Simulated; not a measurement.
## Where V_Li (site 2) puts its levels in the gap of Li5SbO5 (C2/m)

Charge states of V_Li (site 2) in Li5SbO5 (C2/m), set against the band edges. Model: a cell of 88 host atoms with 1 Li taken out.

Main program and level: unnamed code; place-levels on PBEsol runs: charge-transition levels and formation energies with image-charge correction and potential alignment at the atomic sites.

## (1) The starting structure

The cell holds 87 atoms: 39 Li, 8 Sb and 40 O. Its edges and angles: a = 10.478 Å, b = 10.478 Å, c = 11.601 Å, α = 107.4°, β = 107.4°, γ = 45.2°. It derives from Li5SbO5 (space group C2/m). Nearest the centre at fractional (0.500, 0.500, 0.750): O83 at 1.95 Å, O22 at 1.95 Å, O20 at 2.12 Å, O86 at 2.12 Å, Li78 at 2.64 Å, Li16 at 2.64 Å, Sb72 at 2.90 Å, Sb82 at 2.90 Å.

As a file:

```xyz
87
Lattice="9.6725 -4.0286 -0.0043 9.6725 4.0286 -0.0043 -3.7619 0.0000 10.9737" Properties=species:S:1:pos:R:3 pbc="T T T"
Li    1.5529    0.0000    3.6041
Li   -0.9405    0.0000    2.7434
Li    5.0423    0.0000    4.7159
Li    2.7493    0.0000    0.7667
Li    6.2387    0.0000    1.8784
Sb    0.0000    0.0000    0.0000
O    -0.1504    0.0000    4.5302
O     4.8363    0.0000   -0.0021
O     6.8633    0.0000    3.7355
O     0.9282    0.0000    1.7471
O     7.9420    0.0000    0.9524
Li   -0.3281    0.0000    9.0909
Li   -2.8214    0.0000    8.2302
Li    3.1614    0.0000   10.2027
Li    0.8683    0.0000    6.2535
Li    4.3578    0.0000    7.3653
Sb   -1.8809    0.0000    5.4868
O    -2.0313    0.0000   10.0170
O     2.9553    0.0000    5.4847
O     4.9824    0.0000    9.2223
O    -0.9527    0.0000    7.2339
O     6.0611    0.0000    6.4392
Li    6.3891    2.0143    3.6020
Li    3.8958    2.0143    2.7413
Li    9.8786    2.0143    4.7137
Li    7.5855    2.0143    0.7645
Li   11.0750    2.0143    1.8763
Sb    4.8363    2.0143   -0.0021
O     4.6858    2.0143    4.5281
O     9.6725    2.0143   -0.0043
O    11.6996    2.0143    3.7333
O     5.7645    2.0143    1.7450
O    12.7783    2.0143    0.9502
Li    4.5082    2.0143    9.0888
Li    2.0149    2.0143    8.2281
Li    7.9977    2.0143   10.2006
Li    5.7046    2.0143    6.2514
Li    9.1941    2.0143    7.3631
Sb    2.9553    2.0143    5.4847
O     2.8049    2.0143   10.0149
O     7.7916    2.0143    5.4826
O     9.8187    2.0143    9.2202
O     3.8836    2.0143    7.2318
O    10.8974    2.0143    6.4371
Li    6.3891   -2.0143    3.6020
Li    3.8958   -2.0143    2.7413
Li    9.8786   -2.0143    4.7137
Li    7.5855   -2.0143    0.7645
Li   11.0750   -2.0143    1.8763
Sb    4.8363   -2.0143   -0.0021
O     4.6858   -2.0143    4.5281
O     9.6725   -2.0143   -0.0043
O    11.6996   -2.0143    3.7333
O     5.7645   -2.0143    1.7450
O    12.7783   -2.0143    0.9502
Li    4.5082   -2.0143    9.0888
Li    2.0149   -2.0143    8.2281
Li    7.9977   -2.0143   10.2006
Li    5.7046   -2.0143    6.2514
Li    9.1941   -2.0143    7.3631
Sb    2.9553   -2.0143    5.4847
O     2.8049   -2.0143   10.0149
O     7.7916   -2.0143    5.4826
O     9.8187   -2.0143    9.2202
O     3.8836   -2.0143    7.2318
O    10.8974   -2.0143    6.4371
Li   11.2254    0.0000    3.5999
Li    8.7321    0.0000    2.7391
Li   14.7149    0.0000    4.7116
Li   12.4218    0.0000    0.7624
Li   15.9112    0.0000    1.8742
Sb    9.6725    0.0000   -0.0043
O     9.5221    0.0000    4.5259
O    14.5088    0.0000   -0.0064
O    16.5359    0.0000    3.7312
O    10.6008    0.0000    1.7428
O    17.6145    0.0000    0.9481
Li    9.3445    0.0000    9.0867
Li   12.8339    0.0000   10.1984
Li   10.5408    0.0000    6.2492
Li   14.0303    0.0000    7.3610
Sb    7.7916    0.0000    5.4826
O     7.6412    0.0000   10.0127
O    12.6279    0.0000    5.4804
O    14.6549    0.0000    9.2180
O     8.7198    0.0000    7.2296
O    15.7336    0.0000    6.4349
```

The host's dielectric constants go in as inputs: (3.28, 3.42, 3.24) for the electrons alone, principal values (10.17, 11.71, 14.19) with the ions, from a response run on this crystal (DFPT, PBEsol) at that run's own cell.

The cell's shortest repeat is 8.1 Å.

## (2) The runs of each charge state

Levels follow from differences of total energies between charge states, each relaxed by itself.

Each atom starts 0.05 Å or so off its site in a random direction: a symmetric start keeps its symmetry, and would miss off-centre moves and Jahn–Teller distortions. Forces are taken at one point at (¼, ¼, ¼). The cell holds 1 electron more than the neutral one, with a uniform background that keeps it neutral on the whole.

The sampling was tested on the host first: at the k-points planned (1x1x1 shifted 0.25 0.25 0.25) its energy lies -0.001 eV an atom from the dense-mesh value, under the bound of 0.02 eV set for this test; that bounds the host's error, not the defect's.

One of the inputs; charge, spin and start change from state to state.

The input, qm1.relax/input.yaml:

```yaml
crystal:
  lattice:
    - [4.83626049, -2.01428815, -0.002135]
    - [4.83626049, 2.01428815, -0.002135]
    - [-1.88092547, 0.0, 5.48682516]
  atoms:
    - { symbol: Li, position: [0.28832333, 0.28832333, 0.65709259] }
    - { symbol: Li, position: [0.0, 0.0, 0.5] }
    - { symbol: Li, position: [0.6885477, 0.6885477, 0.86002782] }
    - { symbol: Li, position: [0.3114523, 0.3114523, 0.13997218] }
    - { symbol: Li, position: [0.71167667, 0.71167667, 0.34290741] }
    - { symbol: Sb, position: [0.0, 0.0, 0.0] }
    - { symbol: O, position: [0.14502679, 0.14502679, 0.82576217] }
    - { symbol: O, position: [0.5, 0.5, 0.0] }
    - { symbol: O, position: [0.84208943, 0.84208943, 0.68146151] }
    - { symbol: O, position: [0.15791057, 0.15791057, 0.31853849] }
    - { symbol: O, position: [0.85497321, 0.85497321, 0.17423783] }
  supercell: [2, 2, 2]
  defects: [{ vacancy: 78 }]
total_charge: -1
basis:
  ecutwfc: 420
  xc_grid: 2
hamiltonian:
  xc: pbesol
kpoints:
  mp_grid: { grid: [1, 1, 1], shift: [0.25, 0.25, 0.25] }
scf:
  occupations: { method: fixed }
  max_iter: 60
output:
  forces: true
  charged_corrections:
    epsilon: [3.28, 3.42, 3.24]
    static_epsilon: [[14.06, 0.0, 0.71], [0.0, 11.71, 0.0], [0.71, 0.0, 10.3]]
relax:
  f_tol: 0.02
  max_steps: 80
  random_displacement: { amplitude: 0.05, seed: 5321 }
checkpoint:
  write: "../qm1.relax.run"
  compress: false
  write_wavefunctions: true
  write_every: 100000
```

Started as:

```sh
> dft run input.yaml --threads 4 --pin off --max-ram 7536MiB --backend cpu --events-out ev --progress --plain --runs-dir out
```

The relaxed structure is kept and the sampling changed to a 2×2×2 shifted mesh.

The run of this state that the levels use, under PBEsol:

The input, qm1.point/input.yaml:

```yaml
crystal:
  checkpoint: "../qm1.relax.run"
  host: checkpoint
total_charge: -1
basis:
  ecutwfc: 420
  xc_grid: 2
hamiltonian:
  xc: pbesol
kpoints:
  mp_grid: { grid: [2, 2, 2], shift: [0.5, 0.5, 0.5] }
scf:
  occupations: { method: fermi_dirac, width: 0.01 }
  max_iter: 60
output:
  forces: true
  eigenvalues: true
  charged_corrections:
    epsilon: [3.28, 3.42, 3.24]
    static_epsilon: [[14.06, 0.0, 0.71], [0.0, 11.71, 0.0], [0.71, 0.0, 10.3]]
    defect_position: [0.5, 0.5, 0.75]
  eigenstates: { localisation: true }
  populations: true
  band_densities: [{ bands: [v1, v1] }, { bands: [c1, c1] }]
  write_density: true
  write_potential: true
  volumetric_format: npy
checkpoint:
  read: "../qm1.relax.run"
  write: "../qm1.point.run"
  compress: false
  write_wavefunctions: false
  write_every: 100000
```

Relaxations under PBEsol at one point at (¼, ¼, ¼); times on 4 threads of Arm Neoverse V1, shared host:

```csv
charge,moment (μB),occupations,outcome,steps,largest displacement against the far atoms (Å),time
−1,0,fixed,converged,8,0.30,2 min
0,1,fixed,converged,6,0.26,4.3 min
+1,0,fixed,not converged,-,-,52 s
+1,0,fermi-dirac,converged,5,0.24,2 min
+1,2,fixed,not converged,2,-,4.3 min
+1,2,fermi-dirac,converged,6,0.24,5.8 min
```

Single points under PBEsol at a 2×2×2 shifted mesh; times on 4 threads of Arm Neoverse V1, shared host:

```csv
charge,moment (μB),occupations,outcome,time
−1,0,fermi-dirac,converged,2.2 min
0,1,fermi-dirac,converged,6.1 min
+1,0,fermi-dirac,converged,2.9 min
+1,2,fermi-dirac,converged,6.7 min
```

Distances (Å) from the ideal centre to the nearest atoms after relaxation with PBEsol:

```csv
charge,moment (μB),1.,2.,3.,4.,5.,6.
−1,0,O 2.06,O 2.06,O 2.31,O 2.31,Li 2.37,Li 2.37
0,1,O 2.06,O 2.07,O 2.29,O 2.30,Li 2.43,Li 2.44
+1,0,O 2.06,O 2.07,O 2.30,O 2.30,Li 2.43,Li 2.44
+1,2,O 2.06,O 2.07,O 2.30,O 2.30,Li 2.44,Li 2.44
```

## (3) place-levels, PBEsol

A charged cell interacts with its images and the background, and its potential has another zero than the host's. place-levels removes the first by a point-charge model, screened by the static dielectric constant since the ions have relaxed around the charge, and the second by comparing potentials at atoms far from the defect.

The host is a run of the defect-free crystal in the same cutoffs, grids and k-points, so that basis and sampling errors cancel in part in the differences. The host is run in a cell of 11 atoms on a matching mesh. Its band edges are searched through the zone by a band path, so the gap is smaller than, or equal to, that on the mesh. Chemical potentials are energies per atom of Li (bcc), run with the same functional and cutoff.

The input, levels.point.yaml:

```yaml
host:
  run: host.point.run
states: [qm1.point.run, q0_M1.point.run, qp1.point.run, qp1_M2.point.run]
geometry_from:
  qm1.point.run: qm1.relax.run
  q0_M1.point.run: q0_M1.relax.run
  qp1.point.run: qp1.relax_smeared.run
  qp1_M2.point.run: qp1_M2.relax_smeared.run
  host.point.run: host.relax.run
chemical_potentials:
  Li:
    energy: -202.99658
    dataset: "<sha256 of the dataset>"
epsilon: [3.28, 3.42, 3.24]
static_epsilon:
  - [14.06, 0.0, 0.71]
  - [0.0, 11.71, 0.0]
  - [0.71, 0.0, 10.3]
vertical:
  - { from: qm1.point.run, to: qm1.point_neutral.run }
  - { from: qp1.point.run, to: qp1.point_neutral.run }
  - { from: qp1_M2.point.run, to: qp1_M2.point_neutral.run }
```

Started as:

```sh
> dft place-levels levels.point.yaml -- --threads 4 --pin off --max-ram 7536MiB
```

Numbers of over 12 decimals in the logs are rounded to 6 here.

The program printed:

```text
[... repeated set-up lines and file paths are left out, and long positions are rounded to six places ...]
(+1/0) 0.000 eV above the valence edge (-0.199 eV without the band-filling correction), 3.125 eV under the conduction edge
(0/-1) 0.197 eV above the valence edge, 2.928 eV under the conduction edge
formation energy of charge +1: +4.277 eV with the Fermi level at the valence edge
formation energy of charge 0: +4.277 eV with the Fermi level at the valence edge
formation energy of charge -1: +4.474 eV with the Fermi level at the valence edge
vertical -1 to 0: no energy, since no alignment is typed
  the change from vertical[0].from (qm1.point.run) to vertical[0].to (qm1.point_neutral.run): by its potential at epsilon [3.28, 3.42, 3.24] it is spread over the cell along a vector, with an rms radius of about 5.7 Å (1.5 1.5 5.3 Å across the planes of the [...]
vertical +1 to 0: no energy, since no alignment is typed
  the change from vertical[1].from (qp1.point.run) to vertical[1].to (qp1.point_neutral.run): by its potential at epsilon [3.28, 3.42, 3.24] it is spread over the cell along a vector, with an rms radius of about 6.6 Å (2.7 2.7 5.3 Å across the planes of the [...]
vertical +1 to 0: no energy, since no alignment is typed
  the change from vertical[2].from (qp1_M2.point.run) to vertical[2].to (qp1_M2.point_neutral.run): by its potential at epsilon [3.28, 3.42, 3.24] it is spread over the cell along a vector, with an rms radius of about 7.1 Å (3.3 3.4 5.3 Å across the planes of [...]
  edges by pbesol, gap 3.125 eV; the host is sampled to repeats of 16.11 Å
  the defect's cells are sampled to repeats of 16.11 Å, like sampling
  charge +1: -81682.5016 eV with its correction of -0.031 eV, at epsilon [[14.06, 0, 0.71], [0, 11.71, 0], [0.71, 0, 10.3]], aligned at sites: -0.2056 eV, mean over 61 atomic sites at or beyond 4.03 Å from the defect at [0.5000, 0.5000, 0.7500], with [...]
  states[3] (qp1_M2.point.run): levels filled in part (TS 0.011 eV): its energy is of no whole electron's
  charge 0: +0.000 eV for its dipole among its images, +0.000 omitted
  states[1] (q0_M1.point.run): levels filled in part (TS 0.004 eV): its energy is of no whole electron's
  charge -1: -81672.4859 eV with its correction of +0.292 eV, at epsilon [[14.06, 0, 0.71], [0, 11.71, 0], [0.71, 0, 10.3]], aligned at sites: -0.1182 eV, mean over 61 atomic sites at or beyond 4.03 Å from the defect at [0.5000, 0.5000, 0.7500], with [...]
  charge +1: states[2] (qp1.point.run) stands 0.042 eV higher, with a moment of 0.00 μB against 2.00
  states[2] (qp1.point.run): levels filled in part (TS 0.025 eV): its energy is of no whole electron's
  of states[3] (qp1_M2.point.run): it parts from the run at its places by a charge that spreads by about 5.3 Å along one vector (1.9 Å or more is wide), by its potential at epsilon [3.28, 3.42, 3.24], taken for that of held ions (one typed too small widens [...]
  of states[1] (q0_M1.point.run): its alignment with the host at atomic sites is doubtful: the mean over the far sites moves by -0.0501 eV from their farther parts to their nearer, more than 0.05 eV. [...]
  of states[0] (qm1.point.run): it parts from the run at its places by a charge that spreads by about 5.3 Å along one vector (1.9 Å or more is wide), by its potential at epsilon [3.28, 3.42, 3.24], taken for that of held ions (one typed too small widens it), [...]
  of states[2] (qp1.point.run): it parts from the run at its places by a charge that spreads by about 5.3 Å along one vector (1.9 Å or more is wide), by its potential at epsilon [3.28, 3.42, 3.24], taken for that of held ions (one typed too small widens it), [...]
  of vertical[0].from (qm1.point.run): its displacements don't fall off away from the defect: farther atoms stand 0.098 Å off the host's places. [...]
  vertical[0].to (qm1.point_neutral.run): levels filled in part (TS 0.011 eV): its energy is of no whole electron's
  of vertical[0].to (qm1.point_neutral.run): its displacements don't fall off away from the defect: farther atoms stand 0.098 Å off the host's places. [...]
  vertical[1].from (qp1.point.run): levels filled in part (TS 0.025 eV): its energy is of no whole electron's
  of vertical[1].from (qp1.point.run): its displacements don't fall off away from the defect: farther atoms stand 0.074 Å off the host's places. [...]
  vertical[1].to (qp1.point_neutral.run): levels filled in part (TS 0.004 eV): its energy is of no whole electron's
  of vertical[1].to (qp1.point_neutral.run): its displacements don't fall off away from the defect: farther atoms stand 0.074 Å off the host's places. [...]
  vertical[2].from (qp1_M2.point.run): levels filled in part (TS 0.011 eV): its energy is of no whole electron's
  of vertical[2].from (qp1_M2.point.run): its displacements don't fall off away from the defect: farther atoms stand 0.074 Å off the host's places. [...]
  vertical[2].to (qp1_M2.point_neutral.run): levels filled in part (TS 0.004 eV): its energy is of no whole electron's
  of vertical[2].to (qp1_M2.point_neutral.run): its displacements don't fall off away from the defect: farther atoms stand 0.074 Å off the host's places. [...]
```

The job ended after 0.53 s (4 threads of Arm Neoverse V1, shared host).

Levels between the charges placed, in eV above the valence top:

```csv
,gap (eV),(+1/0),(0/−1)
PBEsol,3.13,0.00,0.20
```

Corrections by state:

```csv
charge,moment (μB),image terms and alignment (eV),band filling (eV),ε used,"over the lowest of its charge, as the program ranks them, band filling apart (eV)"
+1,2.0,-0.031,-0.199,"principal values (10.17, 11.71, 14.19)",0.000
0,1.0,0.000,-,-,0.000
−1,0.0,0.292,-,"principal values (10.17, 11.71, 14.19)",0.000
+1,0.0,-0.038,-,"principal values (10.17, 11.71, 14.19)",0.042
```

The charged structures listed were also run neutral, and place-levels reads from each pair, by the potential or the spins, how wide the charge is by which they differ; that can be the carrier of either run.

```csv
charge,rms radius (Å),spread where it is widest against the cell (Å),wide from (Å),reading
+1,7.1,5.30,1.90,wide
−1,5.7,5.30,1.90,wide
```

The neutral runs of these pairs need not share the spin of the lowest neutral state, and very wide values only mean spread over the cell.

From the program's caveats on the states, each cut to its opening words:

- charge +1 (2 μB), −1, +1: it parts from the run at its places by a charge that spreads by about 5.3 Å along one vector (1.9 Å or more is wide), by its potential at epsilon [3.28, 3.42, [...]
- charge +1 (2 μB): a band-filling correction moves a carrier to the host's band edge, which changes its energy by -0.199 eV
- charge +1 (2 μB), +1: its displacements don't fall off away from the defect: farther atoms stand 0.074 Å off the host's places
- charge 0 (1 μB): its alignment with the host at atomic sites is doubtful: the mean over the far sites moves by -0.0501 eV from their farther parts to their nearer, more than [...]
- charge 0 (1 μB): its displacements don't fall off away from the defect: farther atoms stand 0.087 Å off the host's places
- charge −1: its displacements don't fall off away from the defect: farther atoms stand 0.098 Å off the host's places

Chemical potentials of the elements' reference phases, run alike. Formation energies (elemental references), with the Fermi level at the valence top and at the conduction bottom (gap 3.13 eV):

```csv
charge,at valence top (eV),at conduction bottom (eV),correction included (eV)
+1,4.28,7.40,-0.23
0,4.28,4.28,0.00
−1,4.47,1.35,0.29
```

(Fermi level (eV), lowest formation energy (eV)): (0.00, 4.28), (0.28, 4.19), (0.57, 3.91), (0.85, 3.62), (1.14, 3.34), (1.42, 3.05), (1.71, 2.77), (1.99, 2.48), (2.27, 2.20), (2.56, 1.92), (2.84, 1.63), (3.13, 1.35)

## (4) Another choice

In this try the input is made faulty on purpose, to show what that does.

Another version of the file is tried.

levels.try0.yaml is levels.point.yaml with these lines changed:

```diff
+defect_position:
+  qm1.point.run: [0.62, 0.62, 0.87]
+  qp1.point.run: [0.0, 0.0, 0.25]
+  qp1_M2.point.run: [0.0, 0.0, 0.25]
```

Started as:

```sh
> dft place-levels levels.try0.yaml -- --threads 4 --pin off --max-ram 7536MiB
```

The program printed:

```text
Error: states: the alignment at the far atoms does not stand for every charged run (states[2] (qp1.point.run): no potential alignment: what the cell's atoms and the host's sites leave over but for strayed atoms and the sites that these left (strays included: [...]
```

Elapsed: 0.5 s, on 4 threads of Arm Neoverse V1, shared host.

The change: the charge placed away from the defect.

No levels were formed: the file was rejected.

## (5) Outcome

| Quantity | Value |
| --- | --- |
| gap of the host | 3.13 eV (PBEsol) |
| level (plus 1/0) | 0.00 eV above the valence top (-0.20 eV above the valence top without the band-filling term) |
| level (0/minus 1) | 0.20 eV above the valence top |
| lowest of the charges placed, just above the valence top (0.02 eV) | 0 |
| lowest of the charges placed, just below the conduction bottom (0.02 eV) | −1 |
| lowest formation energy at mid-gap of the charges run, elemental references | 2.91 eV |

What this shows: Of the charges placed (−1, 0 and +1), the lowest changes at 0.20 eV (0/−1) above the valence top, in a gap of 3.13 eV. (0/−1) lies nearer to a band edge than the share of the finite-size correction in it (0.29 eV), and that correction holds for a localised charge alone. Charges below −1 were not placed, so these runs say nothing of levels that involve them. States placed: +1 at 2 μB and 0 μB; 0 at 1 μB; −1 at 0 μB. Other spin states or structures, where not listed, weren't placed. The program finds carriers beyond a band edge of the host and adds a band-filling term at charge +1 (-0.20 eV); steps to such a charge show no bound level, and a defect level inside a band would be read the same way. The program doubts the alignment of potentials for at least one state, a sign that the cell is small. What this leaves open: the images are only 8.1 Å apart; PBEsol makes the gap too small and tends to spread out bound carriers; where a gas molecule sets a chemical potential or the host's formation energy, its binding is uncorrected; spin–orbit coupling, which can matter with heavy atoms, is left out.

[Logs are printed without paths, hosts, clocks, repeated set-up lines and the standing remarks that a program may print on its own settings, such as how far it seeks lower states.]

[Hosts, paths, dates, database ids (printed as entryN), source tags and the programs' standing remarks are cut or masked in the printed files.]

[Where a table of states has a column of steps, it counts the stored structures, which are thinned; the runs took as many ionic steps or more.]

[A defect's name tells the site on which it was built; relaxed atoms can leave that site.]

[For some hosts the program warned that the k-mesh of the response run may be too coarse for force constants and the static dielectric constant; such warnings are not shown here.]
